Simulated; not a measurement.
## Computing U for Eu in EuZn2Sb2

Wanted: U for Eu in EuZn2Sb2 without fitting to experiment, with its cost and its spread between recipes.

Method: functionals named at each step; plane waves, U on orthogonalised atomic orbitals unless named otherwise, collinear spin, no spin–orbit coupling.

## 1. Starting point

It takes space group P-3m1 (No. 164, trigonal). Conventional cell: a = 4.511 Å, b = 4.511 Å, c = 7.523 Å, α = 90.00°, β = 90.00°, γ = 120.00°. Nearest to Eu lie 6 Sb at 3.29 Å. Zn has 4 Sb at 2.70 to 2.79 Å nearest. Sb has 4 Zn at 2.70 to 2.79 Å and 3 Eu at 3.29 Å nearest. Farther neighbours are not listed.

The cell comes from a database of computed structures, and need not be the one that the compound takes in experiment.

## 2. The magnetic state

The response depends on the magnetic state, so a state is chosen first, with a typed U.

2 starts were run under PBE with U = 6.12 eV on Eu f, ortho-atomic projectors; the lowest per atom is taken, and its run is shown. The two lowest lie within 0.1 meV an atom, so the choice between them is open. Energies are taken at zero occupation width.

The input, input.yaml:

```yaml
crystal:
  lattice:
    - [4.510865259, 0.0, 0.0]
    - [-2.25543263, 3.906523907, 0.0]
    - [0.0, 0.0, 7.52254615]
  atoms:
    - { symbol: Eu, position: [0.0, 0.0, 0.0], spin: 7.0 }
    - { symbol: Zn, position: [0.666666667, 0.333333333, 0.36150299] }
    - { symbol: Zn, position: [0.333333333, 0.666666667, 0.63849701] }
    - { symbol: Sb, position: [0.666666667, 0.333333333, 0.73257433] }
    - { symbol: Sb, position: [0.333333333, 0.666666667, 0.26742567] }
magnetization:
  spin_polarized: true
kpoints:
  mp_grid: { grid: [8, 8, 4] }
hamiltonian:
  xc: pbe
  hubbard:
    sites: [{ species: Eu, l: f, u_eff: 6.12 }]
    projectors: ortho-atomic
scf:
  occupations: { method: fermi_dirac, width: 0.1 }
output:
  eigenvalues: true
```

Command:

```console
dft run input.yaml --threads 4 --pin off --max-ram 8192MiB --backend cpu --events-out ev --progress --plain --runs-dir out
```

Numbers of over 12 decimals in the logs are rounded to 6 here.

The program printed:

```text
Engine: dft, aarch64-unknown-linux-gnu
Pseudopotentials: kind: paw
Pseudopotential: Eu, paw, valence charge 17, recommended cutoff 420 eV (normal), Eu.paw
Pseudopotential: Zn, paw, valence charge 12, recommended cutoff 420 eV (normal), Zn.paw
Pseudopotential: Sb, paw, valence charge 15, recommended cutoff 420 eV (normal), Sb.paw
Functional definition: PBE
  parameter kappa = 0.804
  parameter beta = 0.066725
  exchange = pbe_x(kappa = kappa, mu = beta*pi^2/3)
  correlation = pbe_c(beta = beta)
Crystal: 5 atoms, lattice volume = 132.561 Å³
Basis set: ecut = 420 eV, 2575 PW (Γ)
Bands: 49, of which v1, the nominal top of the filled ones, is band 36 counted from 1 (35 counted from 0)
Symmetry: 12 space group operations
Space group: P-3m1 (ITA 164), of the structure as read, at distance tolerance 5.1e-5 Å
Magnetic group: BNS 164.85 (UNI 1315), of the structure as read, at distance tolerance 5.1e-5 Å
k-points: 35 of 256
Non-local potential: Eu, projectors of the file, l = 0: 3, l = 1: 2, l = 2: 2, l = 3: 3
Non-local potential: Zn, projectors of the file, l = 0: 2, l = 1: 2, l = 2: 3, l = 3: 1
Non-local potential: Sb, projectors of the file, l = 0: 2, l = 1: 2, l = 2: 2, l = 3: 2
PAW form: soft (Blöchl's): semilocal exchange-correlation on the pseudo side does not see the compensation charge
PAW one-centre angular grid: Eu, 590 points (default); XC on 64 Gauss nodes
PAW one-centre angular grid: Zn, 590 points (default); XC on 64 Gauss nodes
PAW one-centre angular grid: Sb, 590 points (default); XC on 64 Gauss nodes
[...]
Magnetization: 6.9980 μB (38.9990 up, 32.0010 down)
Absolute magnetization: 7.2048 μB (∫|ρ↑−ρ↓|, with the PAW one-centre terms)
Spin contamination: 0.0312 ħ² per cell (⟨S²⟩ above its minimum at these occupations)
Per-site moments (μB) at R_I (Å): [(6.944418, 1.357474), (-0.00819993, 1.113252), (-0.00819993, 1.113252), (-0.022280, 1.113252), (-0.022280, 1.113252)]
Free energy (F): -28375.695968 eV
Harris-Foulkes:  -28375.695968 eV  (|F-HF|=3.89e-8)
Internal energy: -28375.683175 eV  (E = F + TS)
E sigma→0 (E₀):  -28375.689571 eV
Entropy (-TS):   -0.012793 eV (-2.559 meV/atom)
Fermi energy:    9.652477 eV
--- Per-component energies (eV) ---
  E_band       = -307.429425
  E_kinetic    = 1027.527936
  E_local      = -8860.799798  (includes V_loc(G=0)·N_el)
  E_nonlocal   = 2434.454358
  E_hartree    = 3812.565368
  E_xc         = -728.019942
  E_vxc        = -498.877249  (∫ρ·V_xc dr)
  E_hubbard    = 0.138576  (on-site DFT+U / exact-exchange correction)
  E_vhub       = -21.053907  (the Hubbard potential's part of the band-sum identity)
  E_paw        = -19200.356946  (= ΣΔE_a)
  E_vpaw       = -2013.814044  (= ΣTr[D̂ρ^β])
  E_aug_tail   = -0.000714  (compensation charges beyond the density's cutoff)
  E_ewald      = -6861.192012
  E_smearing   = -0.012793  (= −TS)
  E_closure    = -0.000000  (closes the sum)
  Σ components = -28375.695968   (vs F -28375.695968, Δ=0.00e0)
--- Band table (eV; the first three rows and the last of 70) ---
  k-point 0 ↑: bands = [... 32 lower, 7.5054, 7.5636, 8.2062, 8.2062, 9.3637, 9.9123, 9.9123, 10.0892, ... 9 higher]
  k-point 1 ↑: bands = [... 32 lower, 7.5062, 7.5636, 8.3827, 8.3827, 8.7032, 9.3892, 9.5182, 9.5182, ... 9 higher]
  k-point 2 ↑: bands = [... 32 lower, 7.5073, 7.5635, 7.6553, 8.7419, 8.7419, 9.0014, 9.0014, 9.3826, ... 9 higher]
  k-point 34 ↓: bands = [... 32 lower, 11.1894, 11.4130, 12.9086, 13.4040, 13.8040, 14.2486, 14.7047, 14.9296, ... 9 higher]
Occupation matrices written to <dir>
[key lines of the parts left out:]
SCF converged after 17 iterations (9 of them in the search for the orbital order of the open f shells)
```

The job ended after 18 s (4 threads of Arm Neoverse V2, shared host; peak memory 0.72 GiB).

| start | atoms | final state | energy (meV an atom) |
| --- | --- | --- | --- |
| parallel + | 5 | ferromagnetic | 0.0 |
| compensated q=(0,1/2,0) +− | 10 | antiferromagnetic | 0.0 |

Spin moment in the sphere by atom:

| atom | spin moment in the sphere (μB) |
| --- | --- |
| Eu1 | 6.94 |
| Zn2 | -0.01 |
| Zn3 | -0.01 |
| Sb4 | -0.02 |
| Sb5 | -0.02 |

Spin density of the compensated q=(0,1/2,0) +− start:

Spin density in the bc plane at fractional x = 0.333, with atoms of Zn and Sb within 0.2 Å of it.

Ten even steps from '0' (-2.43 × 1e-2 e/Å³) to '9' (2.43 × 1e-2 e/Å³), each cell a mean:
```
7998765544432100234445556
6787655544443212234445556
6666655544444333344445555
5565555544444443444445555
5555555444444444444555555
5554444445554444555555445
5544444555544455555544445
5544444555544455555544445
5544444445544445555554455
5544455555444445554444455
5555555555444445444444555
5555555554444444444445555
5555544444444444455555555
5555444455555444455555444
5555544444555444455555444
5555554555554444444544445
5666555555544433444444455
6666665554443333334444556
7887665544433211234445566
7998765544432100234445566
```
Columns run along b (9.0 Å), rows up along c (7.5 Å). Atoms in or near the plane, at fractional coordinates: Zn at (0.33, 0.64), Zn at (0.83, 0.64), Sb at (0.33, 0.27), Sb at (0.83, 0.27).

## 3. PBE

A run without U, to see what the plain functional makes of this start.

Changes to input.yaml since step 2:

```diff
@@ -6,3 +6,3 @@
   atoms:
-    - { symbol: Eu, position: [0.0, 0.0, 0.0], spin: 7.0 }
+    - { symbol: Eu, position: [0.0, 0.0, 0.0], spin: 7.6 }
     - { symbol: Zn, position: [0.666666667, 0.333333333, 0.36150299] }
@@ -14,8 +14,5 @@
 kpoints:
-  mp_grid: { grid: [8, 8, 4] }
+  mp_grid: { grid: [8, 8, 5] }
 hamiltonian:
   xc: pbe
-  hubbard:
-    sites: [{ species: Eu, l: f, u_eff: 6.12 }]
-    projectors: ortho-atomic
 scf:
```

The program printed:

```text
Warning: where an SCF of this run starts from atoms to list the orders of its open shells, Eu (site 0, from 0) starts with 6.32 μB on its 4f shell and 0.68 μB on its 5d shell, in the place of the 7.60 μB that the deck gives it: its open shells can hold no more by Hund's first rule. To start from spheres of the given moment, type scf.initial_density.shell_occupations: []
[...]
Crystal: 5 atoms, lattice volume = 132.561 Å³
Basis set: ecut = 420 eV, 2575 PW (Γ)
Bands: 48, of which v1, the nominal top of the filled ones, is band 36 counted from 1 (35 counted from 0)
Symmetry: 12 space group operations
[...]
k-points: 40 of 320
[...]
Starting moments: Σ|m| = 7.6 μB on 1 of 5 sites
[...]
SCF iter   1: F=—  HF=-28375.492897 eV  |F-HF|=—  |Δ(HF+E_count)|=         —  Δρ=3.17e-2 (↑3.17e-2 ↓1.93e-2)  dr2=3.55e0  dr2_m=4.41e-1  M=6.887 μB ∫|m|=7.086 μB  β_m=0.30  ethr=3.10e-3  ⟨swp⟩=7.2  Hψ=16022  notcnv=0
[...]
SCF iter  15: F=-28375.974126 eV  HF=-28375.974126 eV  |F-HF|=2.31e-9  |Δ(HF+E_count)|=   6.89e-9  Δρ=1.10e-6 (↑1.10e-6 ↓8.43e-7)  dr2=7.29e-9  dr2_m=1.03e-10  M=6.929 μB ∫|m|=7.104 μB  ethr=4.89e-11  ⟨swp⟩=7.1  Hψ=13151  notcnv=0
SCF 1 converged in 15 iterations: F = -28375.974126 eV  dr2 = 7.29e-9
[...]
SCF converged after 15 iterations
Magnetization: 6.9290 μB (38.9645 up, 32.0355 down)
Absolute magnetization: 7.1083 μB (∫|ρ↑−ρ↓|, with the PAW one-centre terms)
[...]
Per-site moments (μB) at R_I (Å): [(6.812312, 1.357474), (-0.00229945, 1.113252), (-0.00229945, 1.113252), (-0.022453, 1.113252), (-0.022453, 1.113252)]
Free energy (F): -28375.974126 eV
[...]
Internal energy: -28375.908969 eV  (E = F + TS)
E sigma→0 (E₀):  -28375.941548 eV
Entropy (-TS):   -0.065157 eV (-13.031 meV/atom)
Fermi energy:    9.928598 eV
[...]
--- Band table (eV; the first three rows and the last of 80) ---
  k-point 0 ↑: bands = [... 32 lower, 9.3164, 9.4510, 9.4510, 9.5071, 9.5612, 10.1706, 10.1706, 10.3339, ... 8 higher]
  k-point 1 ↑: bands = [... 32 lower, 9.2189, 9.4520, 9.4520, 9.4887, 9.5071, 9.7361, 9.9571, 9.9571, ... 8 higher]
  k-point 2 ↑: bands = [... 32 lower, 9.3083, 9.4492, 9.4533, 9.4533, 9.5071, 9.5247, 9.7195, 9.7195, ... 8 higher]
  k-point 39 ↓: bands = [... 32 lower, 11.1921, 11.4250, 12.8027, 13.0982, 13.3706, 13.8309, 14.0121, 14.0907, ... 8 higher]
```

It took 11 s on 4 threads; peak memory 0.73 GiB.

Read from the output:

| Item | Value |
| --- | --- |
| magnetization | 6.929 μB |
| final state | ferromagnetic |
| largest moment | 6.812 μB |

## 4. PBE, one cell

The cheapest recipe shifts the site in the one cell.

Changes to input.yaml since step 3:

```diff
@@ -14,5 +14,8 @@
 kpoints:
-  mp_grid: { grid: [8, 8, 5] }
+  mp_grid: { grid: [7, 7, 4] }
 hamiltonian:
   xc: pbe
+  hubbard:
+    sites: [{ species: Eu, l: f, u_eff: linear-response }]
+    projectors: ortho-atomic
 scf:
```

The program printed:

```text
[...]
davidson cushion auto → off  (block headroom 8 ≥ Hubbard manifold empty extent 4; pin scf.eigensolver.cushion to override)
LR-U cycle 1: input U_eff = [0.000] eV
Crystal: 5 atoms, lattice volume = 132.561 Å³
Basis set: ecut = 420 eV, 2575 PW (Γ)
Bands: 48, of which v1, the nominal top of the filled ones, is band 36 counted from 1 (35 counted from 0)
Symmetry: 12 space group operations
[...]
k-points: 28 of 196
[...]
Starting moments: Σ|m| = 7.6 μB on 1 of 5 sites
[...]
SCF iter   8: F=—  HF=-28375.893585 eV  |F-HF|=—  |Δ(HF+E_count)|=   1.06e-1  Δρ=1.11e-3 (↑1.11e-3 ↓8.30e-4)  dr2=1.83e-3  dr2_m=5.92e-4  M=6.917 μB ∫|m|=7.091 μB  β_m=0.30  ethr=2.40e-5  ⟨swp⟩=3.3  Hψ=5629  notcnv=0
[...]
spin-set hold released at iteration 8 (site moments contracting): the magnetisation degrees of freedom join the quasi-Newton model from the next iteration; the mixer history was flushed
SCF iter   9: F=—  HF=-28375.933079 eV  |F-HF|=—  |Δ(HF+E_count)|=   3.95e-2  Δρ=2.32e-3 (↑2.32e-3 ↓8.81e-4)  dr2=1.00e-2  dr2_m=1.06e-3  M=6.930 μB ∫|m|=7.110 μB  β_m=0.65  ethr=2.58e-6  ⟨swp⟩=3.9  Hψ=6152  notcnv=0
[...]
SCF iter  24: F=-28375.973833 eV  HF=-28375.973833 eV  |F-HF|=7.28e-12  |Δ(HF+E_count)|=    0.00e0  Δρ=5.73e-8 (↑5.73e-8 ↓2.73e-8)  dr2=6.76e-12  dr2_m=7.70e-13  M=6.924 μB ∫|m|=7.101 μB  ethr=1.00e-12  ⟨swp⟩=2.0  Hψ=4720  notcnv=0
SCF 1 converged in 24 iterations: F = -28375.973833 eV  dr2 = 6.76e-12
[...]
Starting moments: Σ|m| = 7.6 μB on 1 of 5 sites; this step starts from the density that it was given
[...]
SCF 2 converged in 12 iterations: F = -28375.888337 eV  dr2 = 6.76e-12
[...]
SCF 3 converged in 12 iterations: F = -28376.059346 eV  dr2 = 3.77e-12
LR-U cycle 1: largest |computed − input| of the U and V asked for = 6.7680 eV
LR-U result after 1 cycle(s), on one cell, whose images are shifted too, at d_alpha = 0.0125 eV:
  orbit [0]: n₀ = 6.8404, χ₀ = -0.3730 eV⁻¹, χ = -0.1058 eV⁻¹, U = 6.768 eV (written back: yes)
Signs of the perturbation — the screened responses to the two lie 0.13 % off their mean on orbit [0]
[...]
spin-set hold released at iteration 11 (settled: charge residual and site-moment steps within their bounds): the magnetisation degrees of freedom join the quasi-Newton model from the next iteration; the mixer history was flushed
[...]
SCF 4 converged in 18 iterations: F = -28375.678431 eV  dr2 = 7.23e-8
SCF converged after 18 iterations
Magnetization: 6.9979 μB (38.9989 up, 32.0011 down)
Absolute magnetization: 7.2058 μB (∫|ρ↑−ρ↓|, with the PAW one-centre terms)
[...]
Per-site moments (μB) at R_I (Å): [(6.948138, 1.357474), (-0.00855332, 1.113252), (-0.00855332, 1.113252), (-0.022062, 1.113252), (-0.022062, 1.113252)]
Free energy (F): -28375.678431 eV
[...]
Internal energy: -28375.665202 eV  (E = F + TS)
E sigma→0 (E₀):  -28375.671816 eV
Entropy (-TS):   -0.013229 eV (-2.646 meV/atom)
Fermi energy:    9.618582 eV
[...]
--- Band table (eV; the first three rows and the last of 56) ---
  k-point 0 ↑: bands = [... 32 lower, 7.2223, 7.2800, 8.2070, 8.2070, 9.3617, 9.8996, 9.8996, 10.0749, ... 8 higher]
  k-point 1 ↑: bands = [... 32 lower, 7.2230, 7.2800, 8.3787, 8.3787, 8.6815, 9.3865, 9.5050, 9.5050, ... 8 higher]
  k-point 2 ↑: bands = [... 32 lower, 7.2799, 7.4065, 7.4507, 8.7430, 8.7430, 8.9790, 8.9790, 9.3843, ... 8 higher]
  k-point 27 ↓: bands = [... 32 lower, 11.2461, 11.3430, 13.0844, 13.5902, 13.6447, 14.2039, 14.4005, 15.0067, ... 8 higher]
Occupation matrices written to <dir>
```

It took 34 s on 4 threads; peak memory 0.79 GiB.

The response of each shell:

| site | electrons | χ₀ (1/eV) | χ (1/eV) | U (eV) |
| --- | --- | --- | --- | --- |
| Eu1 | 6.840 | -0.3730 | -0.1058 | 6.77 |

For Eu1 the on-site elements alone give 1/χ₀ − 1/χ = 6.77 eV, the inverses of the full matrices 6.77 eV, and the program reports 6.77 eV. The state, moments and gap printed next belong to the closing SCF at this U.

Read from the output:

- magnetization: 6.998 μB
- final state: ferromagnetic
- largest moment: 6.948 μB

U on Eu is 6.77 eV. All images of the site are shifted together here, so the value is not converged.

## 5. PBE, q-mesh 2×2×1

A mesh of wavevectors stands for a supercell in which the shifted site is farther from its images.

Changes to input.yaml since step 4:

```diff
@@ -14,3 +14,3 @@
 kpoints:
-  mp_grid: { grid: [7, 7, 4] }
+  mp_grid: { grid: [8, 8, 4] }
 hamiltonian:
@@ -20,2 +20,3 @@
     projectors: ortho-atomic
+    lr: { qmesh: [2, 2, 1] }
 scf:
```

The program printed:

```text
[...]
LR-U cycle 1: input U_eff = [0.000] eV
Crystal: 5 atoms, lattice volume = 132.561 Å³
Basis set: ecut = 420 eV, 2575 PW (Γ)
Bands: 48, of which v1, the nominal top of the filled ones, is band 36 counted from 1 (35 counted from 0)
Symmetry: 12 space group operations
[...]
k-points: 35 of 256
[...]
Starting moments: Σ|m| = 7.6 μB on 1 of 5 sites
[...]
SCF iter  27: F=-28375.974298 eV  HF=-28375.974298 eV  |F-HF|=3.64e-12  |Δ(HF+E_count)|=  1.09e-11  Δρ=4.66e-8 (↑4.66e-8 ↓1.50e-8)  dr2=4.74e-12  dr2_m=6.83e-13  M=6.931 μB ∫|m|=7.104 μB  ethr=1.00e-12  ⟨swp⟩=2.0  Hψ=5905  notcnv=0
SCF 1 converged in 27 iterations: F = -28375.974298 eV  dr2 = 4.74e-12
[...]
LR-U reference ψ shed before the perturbed-orbit SCFs — 0.13 GiB of wavefunction and exchange-operator storage released
NSCF: frozen V_eff on 35 k-points
[...]
DFPT response loops at q = (0, -0.5, 0) (fractional): preconditioner auto → Kerker (q_TF=auto, 2.459 Å⁻¹) (partly filled bands, converged f_vac=0.030); β = 1.00, the filter's whole step (`scf.mixing.beta` (0.30) is not read by the response loops under this deck's `scf.mixing.preconditioner`; to damp them name `kerker` or `kerker_dos`, under which they read `scf.mixing.beta`, and type it under 1.00, their step now; both keys bind the ground state too); Broyden in place of MSR1
[...]
LR-U cycle 1: largest |computed − input| of the U and V asked for = 7.2179 eV
LR-U result after 1 cycle(s), on the 2×2×1 q mesh at shift [0, 0, 0]:
[...]
q = [0.0000, 0.0000, 0.0000], weight 0.2500: sites [0] shifted on 35 pairs of k-points with 48 bands, 7 passes, the loops' stops and last bands leave some 4.8e-5 eV⁻¹ in χ
[...]
SCF 2 converged in 19 iterations: F = -28375.672693 eV  dr2 = 8.67e-9
SCF converged after 19 iterations
an eigenvalue changed by more than its tolerance at an iteration that met the thresholds in force, so the SCF went on 1 time: the last check found none over its tolerance
Magnetization: 6.9998 μB (38.9999 up, 32.0001 down)
Absolute magnetization: 7.2069 μB (∫|ρ↑−ρ↓|, with the PAW one-centre terms)
[...]
Per-site moments (μB) at R_I (Å): [(6.950712, 1.357474), (-0.00844347, 1.113252), (-0.00844347, 1.113252), (-0.021971, 1.113252), (-0.021971, 1.113252)]
Free energy (F): -28375.672693 eV
[...]
Internal energy: -28375.660224 eV  (E = F + TS)
E sigma→0 (E₀):  -28375.666459 eV
Entropy (-TS):   -0.012468 eV (-2.494 meV/atom)
Fermi energy:    9.646894 eV
[...]
--- Band table (eV; the first three rows and the last of 70) ---
  k-point 0 ↑: bands = [... 32 lower, 7.0269, 7.0839, 8.2070, 8.2070, 9.3576, 9.8915, 9.8915, 10.0656, ... 8 higher]
  k-point 1 ↑: bands = [... 32 lower, 7.0276, 7.0839, 8.3764, 8.3764, 8.6694, 9.3824, 9.4969, 9.4969, ... 8 higher]
  k-point 2 ↑: bands = [... 32 lower, 7.0838, 7.2415, 7.4513, 8.7439, 8.7439, 8.9656, 8.9656, 9.3825, ... 8 higher]
  k-point 34 ↓: bands = [... 32 lower, 11.1921, 11.4154, 12.9147, 13.4134, 13.8137, 14.2529, 14.7119, 14.9405, ... 8 higher]
Occupation matrices written to <dir>
```

Run time: 1.9 min. Hardware: 4 threads; peak memory 2 GiB.

The response of each shell:

| site | electrons | χ₀ (1/eV) | χ (1/eV) | U (eV) |
| --- | --- | --- | --- | --- |
| Eu1 | 6.843 | -0.7659 | -0.1164 | 7.22 |

For Eu1 the on-site elements alone give 1/χ₀ − 1/χ = 7.28 eV, the inverses of the full matrices 7.11 eV, and the program reports 7.22 eV, after an interpolation towards a dense mesh that it makes on unshifted meshes and on single cells of several shells. The state, moments and gap printed next belong to the closing SCF at this U.

This step gave:

```
magnetization  : 7 μB
final state    : ferromagnetic
largest moment : 6.951 μB
```

U on Eu is 7.22 eV here against 6.77 eV (+7 %) in the run that differs in the way the response is sampled and in its k-mesh (PBE, one cell), at 3.5 times its CPU time. Only one of the two values carries the program's interpolation, which is part of the difference.

(Continued in part 2 of 2.)

[Logs and program files are shortened in this print: banners, set-up blocks, solver, clock and traceback lines can be left out without a mark of their own.]

[Logs are printed without paths, hosts, clocks, repeated set-up lines and the standing remarks that a program may print on its own settings, such as how far it seeks lower states.]

[Hosts, paths, dates, database ids (printed as entryN), source tags and the programs' standing remarks are cut or masked in the printed files.]

[Where a cell is said to come from a database of computed structures, the database is the Materials Project.]
